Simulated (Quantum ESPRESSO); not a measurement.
The S K edge of atom 2 in TiS2 (P-3m1), with 3 Ti at 2.43 Å (pyramidal, site symmetry 3m), was computed in 2 ways: excited-electron core hole (neutral cell) and no core hole. Program and functional: Quantum ESPRESSO XSpectra, LDA, Lorentzian half width 0.3 eV up to 4 eV, rising linearly to 2.5 eV at 25 eV; cells of 3 and 9 atoms (the run without a hole in the smaller).

Each run is counted from its own lowest empty level or Fermi level and scaled to a mean of 1 over its first 20 eV.

| E (eV) | run 1 | run 2 |
| --- | --- | --- |
| -2.0 | 0.05 | 0.05 |
| -1.5 | 0.07 | 0.06 |
| -1.0 | 0.10 | 0.09 |
| -0.5 | 0.17 | 0.17 |
| 0.0 | 0.46 | 0.47 |
| 0.5 | 0.87 | 0.87 |
| 1.0 | 1.13 | 1.22 |
| 1.5 | 1.55 | 1.02 |
| 2.0 | 1.07 | 0.70 |
| 2.5 | 0.77 | 1.61 |
| 3.0 | 1.76 | 1.77 |
| 3.5 | 2.27 | 0.92 |
| 4.0 | 1.34 | 0.38 |
| 4.5 | 0.52 | 0.24 |
| 5.0 | 0.31 | 0.24 |
| 5.5 | 0.28 | 0.32 |
| 6.0 | 0.33 | 0.50 |
| 6.5 | 0.44 | 0.73 |
| 7.0 | 0.60 | 0.94 |
| 7.5 | 0.75 | 1.13 |
| 8.0 | 0.90 | 1.27 |
| 8.5 | 1.04 | 1.38 |
| 9.0 | 1.16 | 1.43 |
| 9.5 | 1.24 | 1.45 |
| 10.0 | 1.28 | 1.43 |
| 10.5 | 1.31 | 1.38 |
| 11.0 | 1.33 | 1.33 |
| 11.5 | 1.33 | 1.23 |
| 12.0 | 1.27 | 1.13 |
| 12.5 | 1.18 | 1.05 |
| 13.0 | 1.09 | 0.98 |
| 13.5 | 1.02 | 0.93 |
| 14.0 | 0.96 | 0.90 |
| 14.5 | 0.92 | 0.89 |
| 15.0 | 0.89 | 0.90 |
| 15.5 | 0.88 | 0.91 |
| 16.0 | 0.88 | 0.94 |
| 16.5 | 0.90 | 0.97 |
| 17.0 | 0.91 | 0.99 |
| 17.5 | 0.93 | 1.00 |
| 18.0 | 0.95 | 1.01 |
| 18.5 | 0.96 | 1.03 |
| 19.0 | 0.97 | 1.05 |
| 19.5 | 0.99 | 1.07 |
| 20.0 | 1.01 | 1.08 |
| 20.5 | 1.02 | 1.08 |
| 21.0 | 1.03 | 1.08 |
| 21.5 | 1.04 | 1.06 |
| 22.0 | 1.03 | 1.03 |
| 22.5 | 1.01 | 1.00 |
| 23.0 | 0.98 | 0.97 |
| 23.5 | 0.96 | 0.94 |
| 24.0 | 0.92 | 0.92 |
| 24.5 | 0.90 | 0.90 |
| 25.0 | 0.88 | 0.89 |
| 25.5 | 0.86 | 0.88 |
| 26.0 | 0.84 | 0.88 |
| 26.5 | 0.83 | 0.88 |
| 27.0 | 0.83 | 0.88 |
| 27.5 | 0.82 | 0.88 |
| 28.0 | 0.82 | 0.88 |
| 28.5 | 0.82 | 0.89 |
| 29.0 | 0.81 | 0.89 |
| 29.5 | 0.81 | 0.90 |
| 30.0 | 0.81 | 0.91 |
| 30.5 | 0.82 | 0.93 |
| 31.0 | 0.82 | 0.95 |
| 31.5 | 0.84 | 0.97 |
| 32.0 | 0.85 | 1.00 |

The database entry behind the starting cell is an old determination (1949), so it need not match the best structure at ambient conditions.

**Question.** Which run is which?

Run 1: no core hole (area from −2 to 6 eV 6.4, main maxima 1.5 eV (1.55), 3.3 eV (2.35), 11.2 eV (1.34) and 21.2 eV (1.04)). Run 2: excited-electron core hole (neutral cell) (area from −2 to 6 eV 5.2, main maxima 1.1 eV (1.24), 2.8 eV (2.06), 9.6 eV (1.45) and 20.3 eV (1.08)). With each curve scaled to its own mean, the area from −2 to 6 eV with the hole is 5.2 against 6.4, and the centre of weight from −1 to 20 eV moves by +0.4 eV (first and strongest maxima below 20 eV: 1.5 eV (1.55), 3.3 eV (2.35) and 11.2 eV (1.34) without the hole, 1.1 eV (1.24), 2.8 eV (2.06) and 9.6 eV (1.45) with it): the near-edge weight falls against the higher-lying part.

Measured cost of this study's runs, whether or not they are used above (LDA, TiS2, cutoff 52 Ry), on shared hosts:

| program | run | atoms | k-mesh | core hole | hardware | wall time |
| --- | --- | --- | --- | --- | --- | --- |
| Quantum ESPRESSO's pw.x | SCF | 3 | 9×9×5 | – | 4 MPI ranks of Intel Xeon 6975P-C (Granite Rapids) | 7 s |
| Quantum ESPRESSO's xspectra.x | a stored spectrum broadened anew | 3 | 10×10×5 | – | 1 thread of Intel Xeon 6975P-C (Granite Rapids) | 9.9 s |
| Quantum ESPRESSO's pw.x | SCF | 9 | 5×5×5 | XCH | 4 MPI ranks of Intel Xeon 6975P-C (Granite Rapids) | 45 s |
| Quantum ESPRESSO's xspectra.x | a stored spectrum broadened anew | 9 | 6×6×6 | XCH | 1 thread of Intel Xeon 6975P-C (Granite Rapids) | 5.9 s |

Each time is that of one step. Some steps read the files of earlier runs, which need not all be listed here.

[Hosts, paths, dates, database ids (printed as entryN), source tags and the programs' standing remarks are cut or masked in the printed files.]

[Lists of maxima count a maximum above −3 eV only where it reaches 4 % of the highest in the window and stands out from its surroundings by 2 % of it (1.5 % where it reaches 55 %); shoulders and weaker maxima are passed over, and of the rest the first, up to two pre-edge ones and the few strongest are named.]

[This study's Quantum ESPRESSO runs used version 7.5.]
